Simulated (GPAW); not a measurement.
**EuMg2Sb2: which magnetic order is lowest**

A self-consistent run ends on one state, which hangs on the start. Several orders of EuMg2Sb2 are started in GPAW and their energies compared.

Calculated with GPAW 26.7.0; PBE with U = 6 eV on Eu f; plane waves with GPAW's PAW setups, scalar-relativistic.

Experimental background.

“A-type antiferromagnetic order in semiconducting EuMg2Sb2 single crystals” (2022, arxiv:2204.05261) reports for EuMg2Sb2, trigonal CaAl2Si2-type, by isothermal magnetization up to 5.5 T (flux-grown single crystal, 1.8 K): moment (saturation moment per Eu, both field directions) 7 ± 0.5 μB [field-induced saturation moment above the critical fields, not the zero-field ordered …].

**1. The starting structure**

Symmetry: P-3m1, No. 164, trigonal system. Conventional cell: a = 4.695 Å, b = 4.695 Å, c = 7.724 Å, α = 90.00°, β = 90.00°, γ = 120.00°. Nearest to Eu lie 6 Sb at 3.34 Å. Nearest to Mg lie 4 Sb at 2.86 to 2.92 Å. Nearest to Sb lie 4 Mg at 2.86 to 2.92 Å and 3 Eu at 3.34 Å. Farther neighbours are not listed.

**2. Run 1 (ferro +)**

Parallel moments need no larger cell; this start tests for a ferromagnetic state only. A Hubbard U of customary size acts on the open shell; it was not fitted to this crystal.

Input file order1.py:

```python
import json
import numpy as np
from ase import Atoms
from ase.parallel import paropen, parprint
from gpaw import GPAW

atoms = Atoms(['Eu', 'Mg', 'Mg', 'Sb', 'Sb'],
    cell=[[4.695, 0.0, 0.0],
         [-2.3475, 4.06598927, 0.0],
         [0.0, 0.0, 7.724]],
    scaled_positions=[[0.0, 0.0, 0.0],
         [0.33333333, 0.66666667, 0.6308],
         [0.66666667, 0.33333333, 0.3692],
         [0.66666667, 0.33333333, 0.7471],
         [0.33333333, 0.66666667, 0.2529]],
    pbc=True,
    magmoms=[7.0, 0.0, 0.0, 0.0, 0.0])
atoms.calc = GPAW(mode={'name': 'pw', 'ecut': 700},
    xc='PBE',
    kpts={'size': (8, 8, 4), 'gamma': True},
    occupations={'name': 'fermi-dirac', 'width': 0.05},
    convergence={'density': 1e-05, 'energy': 1e-05},
    maxiter=200,
    setups={'Eu': ':f,6.0'},
    symmetry={'tolerance': 1e-4},
    txt='order1.txt')
e = atoms.get_potential_energy(force_consistent=True)
res = {'free_energy': e, 'energy_sigma0': atoms.get_potential_energy(), 'fermi_energy': atoms.calc.get_fermi_level()}
res['moments'] = atoms.get_magnetic_moments().tolist()
res['total'] = atoms.get_magnetic_moment()
parprint('site moments (muB):', np.round(res['moments'], 3))
parprint(f"total moment: {res['total']:.3f} muB")
parprint(f'free energy: {e:.6f} eV')
atoms.calc.write('order1.gpw')
with paropen('results.json', 'w') as f:
    json.dump(res, f)
```

Launch:

```console
OMP_NUM_THREADS=1 mpirun -n 4 gpaw python order1.py > order1.log
```

Output:

```text
site moments (muB): [ 6.802e+00 -3.000e-03 -3.000e-03 -1.800e-02 -1.800e-02]
total moment: 7.000 muB
free energy: -25.734926 eV

--- order1.txt ---
Input parameters:
  mode=PW(ecut=700),
  convergence={'density': 1e-05, 'energy': 1e-05},
  kpts=MonkhorstPack(size=(8, 8, 4), gamma=True),
  maxiter=200,
  occupations=Occupations(name='fermi-dirac', width=0.05),
  setups={'Eu': ':f,6.0'},
  symmetry=Symmetry(tolerance=0.0001),
  xc=XC(name='PBE')

Diagonalizing LCAO Hamiltonian
Converting LCAO to pw mode

              Sb
         Mg

         Sb   Mg

       Eu

Atoms  # Å, Bohr magnetons
|   | symbol |         x |        y |        z |    initial magnetic moments |
|---|--------|-----------|----------|----------|-----------------------------|
| 0 |     Eu |  0.000000 | 0.000000 | 0.000000 | ( 0.0000,  0.0000,  7.0000) |
| 1 |     Mg | -0.000000 | 2.710660 | 4.872299 | ( 0.0000,  0.0000,  0.0000) |
| 2 |     Mg |  2.347500 | 1.355330 | 2.851701 | ( 0.0000,  0.0000,  0.0000) |
| 3 |     Sb |  2.347500 | 1.355330 | 5.770600 | ( 0.0000,  0.0000,  0.0000) |
| 4 |     Sb | -0.000000 | 2.710660 | 1.953400 | ( 0.0000,  0.0000,  0.0000) |

Unit cell  # Å
| periodic |         x |        y |        z |  lengths |     angles |
|----------|-----------|----------|----------|----------|------------|
|      yes |  4.695000 | 0.000000 | 0.000000 | 4.695000 |  90.000000 |
|      yes | -2.347500 | 4.065989 | 0.000000 | 4.695000 |  90.000000 |
|      yes |  0.000000 | 0.000000 | 7.724000 | 7.724000 | 120.000000 |

Number of symmetries: 12

BZ-sampling:
  Number of BZ points: 256
  Number of IBZ points: 35

  Monkhorst-Pack size: [8, 8, 4]
  Monkhorst-Pack shift: [0.0625, 0.0625, 0.125]

K-points  # in reciprocal-cell coordinates
|     |                                coordinates |     weight |
|-----|--------------------------------------------|------------|
|   0 | (  0.00000000,   0.00000000,   0.00000000) | 0.00390625 |
|   1 | (  0.00000000,   0.00000000,   0.25000000) | 0.00781250 |
|   2 | (  0.00000000,   0.00000000,   0.50000000) | 0.00390625 |
|   3 | (  0.12500000,   0.00000000,  -0.25000000) | 0.02343750 |
|   4 | (  0.12500000,   0.00000000,   0.00000000) | 0.02343750 |
|   5 | (  0.12500000,   0.00000000,   0.25000000) | 0.02343750 |
|   6 | (  0.12500000,   0.00000000,   0.50000000) | 0.02343750 |
|   7 | (  0.25000000,  -0.12500000,   0.00000000) | 0.02343750 |
|   8 | (  0.25000000,  -0.12500000,   0.25000000) | 0.04687500 |
|   9 | (  0.25000000,  -0.12500000,   0.50000000) | 0.02343750 |
| ... |                                            |            |
|  34 | (  0.50000000,   0.50000000,   0.50000000) | 0.01171875 |

Plane wave coefficients: 6228
Cutoff: 700.0 eV

Spin-components: 2 (collinear spins)
Bands:           49
Projectors:      30
Spin-degeneracy: 1
Datatype:        complex128

Parallelization:
  kpt:    4
  domain: 1
  band:   1

Density:
  Valence electrons: 67.0
  Components: 2
  Grid points: [30 30 48]
  Charge: 0.0  # |e|

Potential:
  Grid points: [30 30 48]

species:
  Eu:
    name:    Europium
    Z:       63.0
    valence: 17
    core:    46
    charge:  0.0  # [|e|]
    Hubbard: {U: 6.0,  # eV
              l: 3,
              scale: True}
    compensation charges:
      type: gauss
      rc: 0.35  # [Å]
      lmax: 2
    cutoffs:
      filter: 1.17  # [Å]
      core: 1.91  # [Å]
    projectors
    | kind |    occ | energy [eV] | rcut [Å] |
    |------|--------|-------------|----------|
    |   5s |  2.000 |     -44.666 |    1.164 |
    |   6s |  2.000 |      -3.623 |    1.164 |
    |   5p |  6.000 |     -23.775 |    1.164 |
    |   6p |  0.000 |      -1.197 |    1.164 |
    |   5d |  0.000 |      -1.557 |    1.164 |
    |   4f |  7.000 |      -2.712 |    1.164 |
    |    d |        |      25.654 |    1.164 |
    |    f |        |      24.500 |    1.164 |

    Using partial waves for Eu as LCAO basis

  Mg:
    name:    Magnesium
    Z:       12.0
    valence: 10
    core:    2
    charge:  0.0  # [|e|]
    compensation charges:
      type: gauss
      rc: 0.33  # [Å]
      lmax: 2
    cutoffs:
      filter: 1.86  # [Å]
      core: 0.54  # [Å]
    projectors
    | kind |    occ | energy [eV] | rcut [Å] |
    |------|--------|-------------|----------|
    |   2s |  2.000 |     -79.840 |    1.090 |
    |   3s |  2.000 |      -4.705 |    1.090 |
    |   2p |  6.000 |     -46.613 |    1.085 |
    |   3p |  0.000 |      -1.330 |    1.085 |
    |    d |        |       0.000 |    1.037 |

    Using partial waves for Mg as LCAO basis

  Sb:
    name:    Antimony
    Z:       51.0
    valence: 15
    core:    36
    charge:  0.0  # [|e|]
    compensation charges:
      type: gauss
      rc: 0.36  # [Å]
      lmax: 2
    cutoffs:
      filter: 2.23  # [Å]
      core: 2.23  # [Å]
    projectors
    | kind |    occ | energy [eV] | rcut [Å] |
    |------|--------|-------------|----------|
    |   5s |  2.000 |     -12.815 |    1.154 |
    |   5p |  3.000 |      -4.830 |    1.233 |
    |   4d | 10.000 |     -33.514 |    1.196 |
    |    s |        |      14.396 |    1.154 |
    |    p |        |      22.381 |    1.233 |
    |    d |        |      -6.303 |    1.196 |

    Using partial waves for Sb as LCAO basis

Reference energy: -658543.217885  # eV

eigensolver:
  PPCG
  Converge bands: occupied
  niter=2

density mixing:
  MSR1-Mixer
  Pratt-step length: 0.05
  Maximum mixing coefficient: 0.75
  Old densities: 10
  SVD Regularization: 0.005
  Good broyden scale: 1.0
  Trust region scale: 1.0
  Backstep threshold: 4.0
  History deletion threshold: 6.0
  Fourier metric: weight=20.0, sigma=0.015

occupation numbers:
  Fermi-Dirac:
    width: 0.0500  # eV

poisson solver:
  ecut: 5600.0  # eV

xc functional:
  name: PBE with 2 nearest neighbor stencil

convergence criteria:
- Maximum integral of absolute [dens]ity change: 1e-05 electrons / valence electron
- Maximum [total energy] change in last 3 cyles: 1e-05 eV / valence electron
- Maximum integral of absolute [eigenst]ate change: 4e-08 eV^2 / valence electron
maximum number of iterations: 200

SCF iterations
|iter     |      energy | eigst |  dens |  magmom |
|---------|-------------|-------|-------|---------|
|iter:   1|       0s |  -26.028531 | +0.65 |       |  +7.0097|
|iter:   2|       7s |  -25.993114 | -1.24 | -1.32 |  +7.0092|
|iter:   3|      13s |  -26.123677 | -0.83 | -1.35 |  +7.0035|
|iter:   4|      21s |  -25.728823 | -1.09 | -1.58 |  +7.0022|
|iter:   5|      28s |  -25.730967 | -2.33 | -2.01 |  +7.0010|
|iter:   6|      34s |  -25.734694 | -3.05 | -2.32 |  +7.0000|
|iter:   7|      41s |  -25.734899 | -4.01 | -2.98 |  +7.0000|
|iter:   8|      48s |  -25.734908c| -5.01 | -3.72 |  +7.0000|
|iter:   9|      54s |  -25.734910c| -5.88 | -4.09 |  +7.0000|
|iter:  10|      61s |  -25.734911c| -6.55 | -4.40 |  +7.0000|
|iter:  11|      65s |  -25.734911c| -7.41c| -4.92 |  +7.0000|
|iter:  12|      68s |  -25.734911c| -7.74c| -5.37c|  +7.0000|

Converged in 12 steps
Energy contributions relative to reference atoms: (reference = -658543.217885)

Energy contributions:
  Kinetic:          40.463710
  Coulomb:         -32.754600
  Zero:             -0.245377
  External:          0.000000
  Xc:              -33.198628
  Entropy:          -0.000032
  Spinorbit:         0.000000
  ----------------------------
  Free energy:     -25.734926
  Extrapolated:    -25.734911

dipole moment: (-12.856931, -22.268858, -42.303274)  # |e|*Ang

Total magnetic moment: (0.000000, 0.000000, 7.000001)

Local magnetic moments
|        x |        y |         z |
|----------|----------|-----------|
| 0.000000 | 0.000000 |  6.802428 |  # Eu   0
| 0.000000 | 0.000000 | -0.003326 |  # Mg   1
| 0.000000 | 0.000000 | -0.003326 |  # Mg   2
| 0.000000 | 0.000000 | -0.018372 |  # Sb   3
| 0.000000 | 0.000000 | -0.018372 |  # Sb   4

Fermi level: 5.533
Eigenvalues  # (at kpt = [0.000, 0.000, 0.000])
| band index |      eig [eV] | occ [0-1] |      eig [eV] | occ [0-1] |
|------------|---------------|-----------|---------------|-----------|
|          0 |       -70.942 |     1.000 |       -70.944 |     1.000 |
|        ... |               |           |               |           |
|         26 |         3.766 |     1.000 |         3.980 |     1.000 |
|         27 |         3.766 |     1.000 |         5.017 |     1.000 |
|         28 |         3.861 |     1.000 |         5.017 |     1.000 |
|         29 |         3.888 |     1.000 |         5.116 |     1.000 |
|         30 |         3.888 |     1.000 |         6.647 |     0.000 |
|         31 |         3.915 |     1.000 |         6.912 |     0.000 |
|         32 |         3.915 |     1.000 |         7.624 |     0.000 |
|         33 |         3.915 |     1.000 |         8.007 |     0.000 |
|         34 |         5.211 |     0.998 |         8.007 |     0.000 |
|         35 |         5.211 |     0.998 |         8.552 |     0.000 |
|         36 |         5.286 |     0.993 |         8.552 |     0.000 |
|         37 |         6.706 |     0.000 |         9.015 |     0.000 |
|         38 |         6.778 |     0.000 |         9.015 |     0.000 |
|         39 |         7.235 |     0.000 |        10.807 |     0.000 |
|         40 |         7.543 |     0.000 |        11.077 |     0.000 |
|        ... |               |           |               |           |
|         48 |        12.404 |     0.000 |        14.417 |     0.000 |

Gap: 0.541 eV
Transition (v -> c):
  (s=0, k=0, n=36, [0.00, 0.00, 0.00]) -> (s=0, k=32, n=37, [0.50, 0.50, 0.00])
Direct/indirect transitions are different
Direct gap: 1.361 eV
Transition at: (s=0->1, k=0, n=36, [0.00, 0.00, 0.00])
```

The job ended after 81 s (4 MPI ranks of Intel Xeon 6975P-C (Granite Rapids), shared host; peak memory 1.6 GiB).

Spin moment in the augmentation sphere by atom:

| atom | spin moment in the augmentation sphere (μB) |
| --- | --- |
| Eu1 | 6.80 |
| Mg2 | 0.00 |
| Mg3 | 0.00 |
| Sb4 | -0.02 |
| Sb5 | -0.02 |

This step gave:

```
magnetization : 7.000 μB
final state   : ferromagnetic
```

After 12 cycles the largest moment stands at 6.80 μB.

(Part 1 of 2 ends here.)

[Logs and program files are shortened in this print: banners, set-up blocks, solver, clock and traceback lines can be left out without a mark of their own.]

[Logs are printed without paths, hosts, clocks, repeated set-up lines and the standing remarks that a program may print on its own settings, such as how far it seeks lower states.]

[Hosts, paths, dates, database ids (printed as entryN), source tags and the programs' standing remarks are cut or masked in the printed files.]

[Where a cell is said to come from a database of computed structures, the database is the Materials Project.]
